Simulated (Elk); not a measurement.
# Does BaFeO3 carry moments in Elk?, part 2 of 3

Wanted: the moments of BaFeO3 and the energy gained by spin polarisation.

Elk 11.2.3 (patched build); PBE with U = 5.40 eV, J = 0.90 eV on Fe d; all-electron APW+lo, Dirac cores, scalar-relativistic bands.

So far. Step 2 (Order 1, typed as ferro +): After 26 cycles the largest moment stands at 3.90 μB.

The database entry behind the starting cell differs from later determinations by our own check (an axis about 1.3 % long against later determinations), so it need not match the best structure at ambient conditions.

### 3. Run 2 (no spin polarisation)

This run holds no moments, which gives a state to set the others against.

Input file elk.in:

```
tasks
  0

xctype
  20

epsengy
  1e-05

maxscl
  100

rgkmax
  7.0

nempty
  12

swidth
  0.003

lmaxi
  3

sppath
  './'

avec
  7.59669902100 0.00000000000 0.00000000000
  0.00000000000 7.59669902100 0.00000000000
  0.00000000000 0.00000000000 7.59669902100

atoms
  3
  'Ba.in'
  1
  0.0000000000 0.0000000000 0.0000000000   0.000000 0.000000 0.000000
  'Fe.in'
  1
  0.5000000000 0.5000000000 0.5000000000   0.000000 0.000000 0.000000
  'O.in'
  3
  0.5000000000 0.5000000000 0.0000000000   0.000000 0.000000 0.000000
  0.0000000000 0.5000000000 0.5000000000   0.000000 0.000000 0.000000
  0.5000000000 0.0000000000 0.5000000000   0.000000 0.000000 0.000000

ngridk
  6 6 6

dft+u
  1 1
  2 2 0.198446 0.033074
```

Launch:

```bash
> OMP_NUM_THREADS=4 elk
```

Numbers of over 12 decimals in the logs are rounded to 6 here.

The program printed:

```text
Warning(gndstate): forces or DFT+U at lmaxo under 8 : 6
  [figures from our tests cut]: type lmaxo 8 and lmaxapw 10

--- INFO.OUT ---
┌─────────────────────────┐
│ Elk code version 11.2.3 │
└─────────────────────────┘

All units are atomic (Hartree, Bohr, etc.)

┌─────────────────────────────────────────────────┐
│ Ground-state run starting from atomic densities │
└─────────────────────────────────────────────────┘

Lattice vectors :
   7.596699021       0.000000000       0.000000000
   0.000000000       7.596699021       0.000000000
   0.000000000       0.000000000       7.596699021

Species : 1 (Ba)
 parameters loaded from : Ba.in
 name : barium
 nuclear charge    :   -56.00000000
 electronic charge :    56.00000000
 atomic mass :    250331.8071
 muffin-tin radius :    2.800000000
 number of radial points in muffin-tin :   1393
 inner part over the whole radius :   0.9950032293E-02
 number on inner part of muffin-tin    :    996
 approximate nuclear radius :   0.9171481901E-04
 number of mesh points to nuclear radius :    504
 atomic positions (lattice), magnetic fields (Cartesian) :
  1 :   0.00000000  0.00000000  0.00000000    0.00000000  0.00000000  0.00000000

Species : 2 (Fe)
 parameters loaded from : Fe.in
 name : iron
 nuclear charge    :   -26.00000000
 electronic charge :    26.00000000
 atomic mass :    101799.2075
 muffin-tin radius :    2.141914006
 number of radial points in muffin-tin :    993
 inner part over the whole radius :   0.9919286542E-02
 number on inner part of muffin-tin    :    698
 approximate nuclear radius :   0.7160107270E-04
 number of mesh points to nuclear radius :    334
 atomic positions (lattice), magnetic fields (Cartesian) :
  1 :   0.50000000  0.50000000  0.50000000    0.00000000  0.00000000  0.00000000

Species : 3 (O)
 parameters loaded from : O.in
 name : oxygen
 nuclear charge    :   -8.000000000
 electronic charge :    8.000000000
 atomic mass :    29165.12205
 muffin-tin radius :    1.606435505
 number of radial points in muffin-tin :    593
 inner part over the whole radius :   0.9821042156E-02
 number on inner part of muffin-tin    :    406
 approximate nuclear radius :   0.5115538663E-04
 number of mesh points to nuclear radius :    174
 atomic positions (lattice), magnetic fields (Cartesian) :
  1 :   0.50000000  0.50000000  0.00000000    0.00000000  0.00000000  0.00000000
  2 :   0.00000000  0.50000000  0.50000000    0.00000000  0.00000000  0.00000000
  3 :   0.50000000  0.00000000  0.50000000    0.00000000  0.00000000  0.00000000

Total number of atoms per unit cell :    5
Total muffin-tin volume :    185.2095994
 ratio of muffin-tin to unit cell volume :   0.4224630518

Spin treatment :
 spin-unpolarised

Number of Bravais lattice symmetries :   48
Number of crystal symmetries         :   48
Crystal has inversion symmetry
Real symmetric eigensolver will be used

k-point grid :      6     6     6
k-point offset :    0.000000000       0.000000000       0.000000000
k-point set is reduced with full crystal symmetry group
Total number of k-points :       20

Muffin-tin radius times maximum |G+k| :    7.000000000
 using average radius
Maximum |G+k| for APW functions       :    3.585617181
Maximum (1/2)|G+k|²                   :    6.428325284
Maximum |G| for potential and density :    12.00000000
Constant for pseudocharge density :    8
 order of it for each species :   15  15  15
 order of it for pair densities of each species (exact exchange by exxq0 0: 15) :   15  12   5
Radial integration step length :    1

G-vector grid sizes :     30    30    30
Number of G-vectors :    12893

Maximum angular momentum used for
 APW functions            :    8
 outer part of muffin-tin :    6
 inner part of muffin-tin :    3

Number of empty states         :     60
Total number of valence states :     88
Total number of core states    :     52

Third-order local-orbitals added for an l without core states : T
Total number of local-orbitals :     65

Exchange-correlation functional :     20     0     0
 Perdew-Burke-Ernzerhof, Phys. Rev. Lett. 77, 3865 (1996)
 gradient requirement :    1
 generalised gradient approximation (GGA)

DFT+U calculation
 fully localised limit (FLL)
 see Phys. Rev. B 52, R5467 (1995)
 species : 2 (Fe), l = 2, U =   0.19844600, J =   0.03307400

Smearing type :    3
 Fermi-Dirac
Smearing width :   0.3000000000E-02
Effective electronic temperature (K) :    947.3250744

Mixing type :    3
 Broyden mixing, J. Phys. A: Math. Gen. 17, L317 (1984)

Kohn-Sham potential initialised from atomic data

┌──────────────────────────────┐
│ Self-consistent loop started │
└──────────────────────────────┘

┌─────────────────┐
│ Loop number : 1 │
└─────────────────┘

Energies :
 Fermi                       :     0.139647
 sum of occupied eigenvalues :     -5867.6047847837
 electron kinetic            :      10195.983042486
 core electron kinetic       :      9748.6376311516
 Coulomb                     :     -19554.941976467
 Coulomb potential           :     -15703.708232526
 nuclear-nuclear             :     -1027.0915150280
 electron-nuclear            :     -21372.849178832
 Hartree                     :      2844.9987173934
 Madelung                    :     -11703.087860204
 xc potential                :     -359.87959474414
 exchange                    :     -274.43782530191
 correlation                 :     -5.062930
 DFT+U                       :     0.199259
 electron entropic           :    -0.60482965714383E-02
 total energy                :     -9638.2664783610

Density of states at Fermi energy :    210.9032161
 (states/Hartree/unit cell)

Estimated indirect band gap :   0.1979838037E-02
 from k-point 10 to k-point 7
Estimated direct band gap   :   0.2168200465E-02
 at k-point 7

Charges :
 core                        :    52.00000000
 valence                     :    54.00000000
 interstitial                :    6.708371360
 muffin-tins (core leakage)
  species : 1 (Ba)
   atom 1                    :    53.61799579     (  0.5191472709E-05)
  species : 2 (Fe)
   atom 1                    :    22.85978453     ( -0.2192823700E-06)
  species : 3 (O)
   atom 1                    :    7.604616107     ( -0.1720431864E-06)
   atom 2                    :    7.604616107     ( -0.1720431864E-06)
   atom 3                    :    7.604616107     ( -0.1720431864E-06)
 total in muffin-tins        :    99.29162864
 total calculated charge     :    105.9995136
 total charge                :    106.0000000
 error                       :   0.4864212189E-03

[... earlier loops left out ...]

┌──────────────────┐
│ Loop number : 33 │
└──────────────────┘

Energies :
 Fermi                       :     0.227584
 sum of occupied eigenvalues :     -5853.4040508391
 electron kinetic            :      10203.031123035
 core electron kinetic       :      9748.0853646854
 Coulomb                     :     -19561.386245940
 Coulomb potential           :     -15691.947391710
 nuclear-nuclear             :     -1027.0915150280
 electron-nuclear            :     -21397.170746792
 Hartree                     :      2862.8760158795
 Madelung                    :     -11715.412550085
 xc potential                :     -364.48778216402
 exchange                    :     -274.72994816193
 correlation                 :     -5.084126
 DFT+U                       :     0.327314
 electron entropic           :    -0.69637524945994E-02
 total energy                :     -9637.8488470833

Density of states at Fermi energy :    247.8290791
 (states/Hartree/unit cell)

Estimated indirect band gap :   0.1749568043E-02
 from k-point 12 to k-point 3
Estimated direct band gap   :   0.3052249495E-02
 at k-point 16

Charges :
 core                        :    52.00000000
 valence                     :    54.00000000
 interstitial                :    6.758214248
 muffin-tins (core leakage)
  species : 1 (Ba)
   atom 1                    :    53.74445109     (  0.5060322742E-05)
  species : 2 (Fe)
   atom 1                    :    24.24868393     ( -0.2192828230E-06)
  species : 3 (O)
   atom 1                    :    7.082883577     ( -0.1696560128E-06)
   atom 2                    :    7.082883577     ( -0.1696560128E-06)
   atom 3                    :    7.082883577     ( -0.1696560128E-06)
 total in muffin-tins        :    99.24178575
 total calculated charge     :    105.9996957
 total charge                :    106.0000000
 error                       :   0.3042846423E-03

┌──────────────────────────────┐
│ Self-consistent loop stopped │
└──────────────────────────────┘

Warning : forces or DFT+U at lmaxo under 8 : 6

Wrote STATE.OUT
```

It took 71 s on 4 threads of Arm Neoverse V2, shared host; peak memory 0.41 GiB; 4.5 min of CPU time.

This step gave:

```
density of states at the Fermi level : 9.108 states/eV/cell
final state                          : non-magnetic (no spin polarisation)
```

It lies 2925 meV a seeded atom over the first start.

### 4. Another try

A slip in the input shows what the program catches and what it lets pass.

Input file elk.in:

```
tasks
  0

xctype
  20

reducebf
  0.6

epsengy
  1e-05

maxscl
  100

rgkmax
  7.0

nempty
  12

swidth
  0.003

lmaxi
  3

spinpol
  .true.

mixtype
  0

beta0
  1.5

sppath
  './'

avec
  7.59669902100 0.00000000000 0.00000000000
  0.00000000000 7.59669902100 0.00000000000
  0.00000000000 0.00000000000 7.59669902100

atoms
  3
  'Ba.in'
  1
  0.0000000000 0.0000000000 0.0000000000   0.000000 0.000000 0.000000
  'Fe.in'
  1
  0.5000000000 0.5000000000 0.5000000000   0.000000 0.000000 -0.300000
  'O.in'
  3
  0.5000000000 0.5000000000 0.0000000000   0.000000 0.000000 0.000000
  0.0000000000 0.5000000000 0.5000000000   0.000000 0.000000 0.000000
  0.5000000000 0.0000000000 0.5000000000   0.000000 0.000000 0.000000

ngridk
  6 6 6

dft+u
  1 1
  2 2 0.198446 0.033074
```

Launch:

```bash
> OMP_NUM_THREADS=4 elk
```

The program printed:

```text
Warning(linengy): could not find 3 linearisation energies in s.c. loop 3
Warning(linengy): could not find 5 linearisation energies in s.c. loop 4
Warning(linengy): could not find 3 linearisation energies in s.c. loop 5
Warning(rhonorm): total charge density incorrect for s.c. loop 5
 Calculated :    105.7337004
 Required   :    106.0000000
Warning(linengy): could not find 5 linearisation energies in s.c. loop 6
Warning(linengy): could not find 4 linearisation energies in s.c. loop 7
Warning(occupy): minimum eigenvalue less than minimum linearisation energy :   -36.90144197      -5.434400000
 for s.c. loop 7
Warning(rhonorm): total charge density incorrect for s.c. loop 7
 Calculated :    99.95177306
 Required   :    106.0000000
Warning(linengy): could not find 5 linearisation energies in s.c. loop 8
Warning(occupy): minimum eigenvalue less than minimum linearisation energy :   -5.586785167      -5.434400000
 for s.c. loop 8
Warning(linengy): could not find 6 linearisation energies in s.c. loop 9
Warning(occupy): minimum eigenvalue less than minimum linearisation energy :   -12.06215006      -5.434400000
 for s.c. loop 9
Warning(rhonorm): total charge density incorrect for s.c. loop 9
 Calculated :    105.6708433
 Required   :    106.0000000
Warning(linengy): could not find 5 linearisation energies in s.c. loop 10
Warning(linengy): could not find 6 linearisation energies in s.c. loop 11
Warning(occupy): minimum eigenvalue less than minimum linearisation energy :   -25.20742200      -5.434400000
 for s.c. loop 11
Warning(rhonorm): total charge density incorrect for s.c. loop 11
 Calculated :    105.4425446
 Required   :    106.0000000
Warning(linengy): could not find 6 linearisation energies in s.c. loop 12
Warning(linengy): could not find 5 linearisation energies in s.c. loop 13
Warning(occupy): minimum eigenvalue less than minimum linearisation energy :   -5.713159108      -5.434400000
 for s.c. loop 13
Warning(rhonorm): total charge density incorrect for s.c. loop 13
 Calculated :    105.6480167
 Required   :    106.0000000
Warning(linengy): could not find 5 linearisation energies in s.c. loop 14
Warning(occupy): minimum eigenvalue less than minimum linearisation energy :   -13.85871503      -5.434400000
 for s.c. loop 14
Warning(rhonorm): total charge density incorrect for s.c. loop 14
 Calculated :    105.5952673
 Required   :    106.0000000
Warning(linengy): could not find 4 linearisation energies in s.c. loop 15
Warning(rhonorm): total charge density incorrect for s.c. loop 15
 Calculated :    105.8390141
 Required   :    106.0000000
Warning(linengy): could not find 4 linearisation energies in s.c. loop 16
Warning(occupy): minimum eigenvalue less than minimum linearisation energy :   -6.656229703      -5.434400000
 for s.c. loop 16
Warning(rhonorm): total charge density incorrect for s.c. loop 16
 Calculated :    99.96542156
[...]
Required   :    106.0000000

--- INFO.OUT ---
┌─────────────────────────┐
│ Elk code version 11.2.3 │
└─────────────────────────┘

All units are atomic (Hartree, Bohr, etc.)

┌─────────────────────────────────────────────────┐
│ Ground-state run starting from atomic densities │
└─────────────────────────────────────────────────┘

Lattice vectors :
   7.596699021       0.000000000       0.000000000
   0.000000000       7.596699021       0.000000000
   0.000000000       0.000000000       7.596699021

Species : 1 (Ba)
 muffin-tin radius :    2.800000000
 atomic positions (lattice), magnetic fields (Cartesian) :
  1 :   0.00000000  0.00000000  0.00000000    0.00000000  0.00000000  0.00000000

Species : 2 (Fe)
 muffin-tin radius :    2.141914006
 atomic positions (lattice), magnetic fields (Cartesian) :
  1 :   0.50000000  0.50000000  0.50000000    0.00000000  0.00000000 -0.30000000

Species : 3 (O)
 muffin-tin radius :    1.606435505
 atomic positions (lattice), magnetic fields (Cartesian) :
  1 :   0.50000000  0.50000000  0.00000000    0.00000000  0.00000000  0.00000000
  2 :   0.00000000  0.50000000  0.50000000    0.00000000  0.00000000  0.00000000
  3 :   0.50000000  0.00000000  0.50000000    0.00000000  0.00000000  0.00000000

Total number of atoms per unit cell :    5
Total muffin-tin volume :    185.2095994
 ratio of muffin-tin to unit cell volume :   0.4224630518

Spin treatment :
 spin-polarised
 global magnetic field (Cartesian) :    0.000000000       0.000000000       0.000000000
 collinear magnetisation in z-direction

Number of Bravais lattice symmetries :   48
Number of crystal symmetries         :   48
Crystal has inversion symmetry
Real symmetric eigensolver will be used

k-point grid :      6     6     6
k-point offset :    0.000000000       0.000000000       0.000000000
k-point set is reduced with full crystal symmetry group
Total number of k-points :       20

Muffin-tin radius times maximum |G+k| :    7.000000000
 using average radius
Maximum |G+k| for APW functions       :    3.585617181
Maximum (1/2)|G+k|²                   :    6.428325284
Maximum |G| for potential and density :    12.00000000
Constant for pseudocharge density :    8
 order of it for each species :   15  15  15
 order of it for pair densities of each species (exact exchange by exxq0 0: 15) :   15  12   5
Radial integration step length :    1

G-vector grid sizes :     30    30    30
Number of G-vectors :    12893

Maximum angular momentum used for
 APW functions            :    8
 outer part of muffin-tin :    6

Number of empty states         :     60
Total number of valence states :    176
Total number of core states    :     52

Third-order local-orbitals added for an l without core states : T
Total number of local-orbitals :     65

Exchange-correlation functional :     20     0     0
 Perdew-Burke-Ernzerhof, Phys. Rev. Lett. 77, 3865 (1996)
 gradient requirement :    1
 generalised gradient approximation (GGA)

DFT+U calculation
 fully localised limit (FLL)
 see Phys. Rev. B 52, R5467 (1995)
 species : 2 (Fe), l = 2, U =   0.19844600, J =   0.03307400

Smearing type :    3
 Fermi-Dirac
Smearing width :   0.3000000000E-02
Effective electronic temperature (K) :    947.3250744

Mixing type :    0
 Linear mixing

Kohn-Sham potential initialised from atomic data

┌──────────────────────────────┐
│ Self-consistent loop started │
└──────────────────────────────┘

[... earlier loops left out ...]

┌──────────────────┐
│ Loop number : 42 │
└──────────────────┘

[key lines of the parts left out:]
total energy                :     -6996.5182169387
```

The job ended after 5 min (4 threads; peak memory 0.51 GiB).

The run was cut off at its time limit.

The fault put into the input: linear mixing far too strong.

After 41 loops the RMS change of the potential stands at 5e+01 Ha, and it does not fall steadily.

Taking so much of each cycle's output makes the cycles overshoot; a small step or a mixer with history is the cure.

### 5. The states side by side

These are free energies at a smearing of 0.0816 eV, so its entropy term is in the differences. They are divided by the number of seeded atoms, so that cells of unlike size compare.

Orders:

| start | final state | typed order kept | energy over the lowest (meV a seeded atom) | largest sphere moment (μB) | net moment (μB a primitive cell) | DOS at the Fermi level (states/eV a primitive cell) | mesh matched | CPU time (s) |
| --- | --- | --- | --- | --- | --- | --- | --- | --- |
| ferro + | ferromagnetic | yes | 0 | 3.904 | 4.226 | 2.102 | yes | 662 |
| no spin polarisation | non-magnetic | - | 2925 | 0 | 0 | 9.108 | yes | 268.5 |

[end of part 2 of 3]

[Logs and program files are shortened in this print: banners, set-up blocks, solver, clock and traceback lines can be left out without a mark of their own.]

[Logs are printed without paths, hosts, clocks, repeated set-up lines and the standing remarks that a program may print on its own settings, such as how far it seeks lower states.]

[Hosts, paths, dates, database ids (printed as entryN), source tags and the programs' standing remarks are cut or masked in the printed files.]

[Where a cell is said to come from a database of computed structures, the database is the Materials Project.]
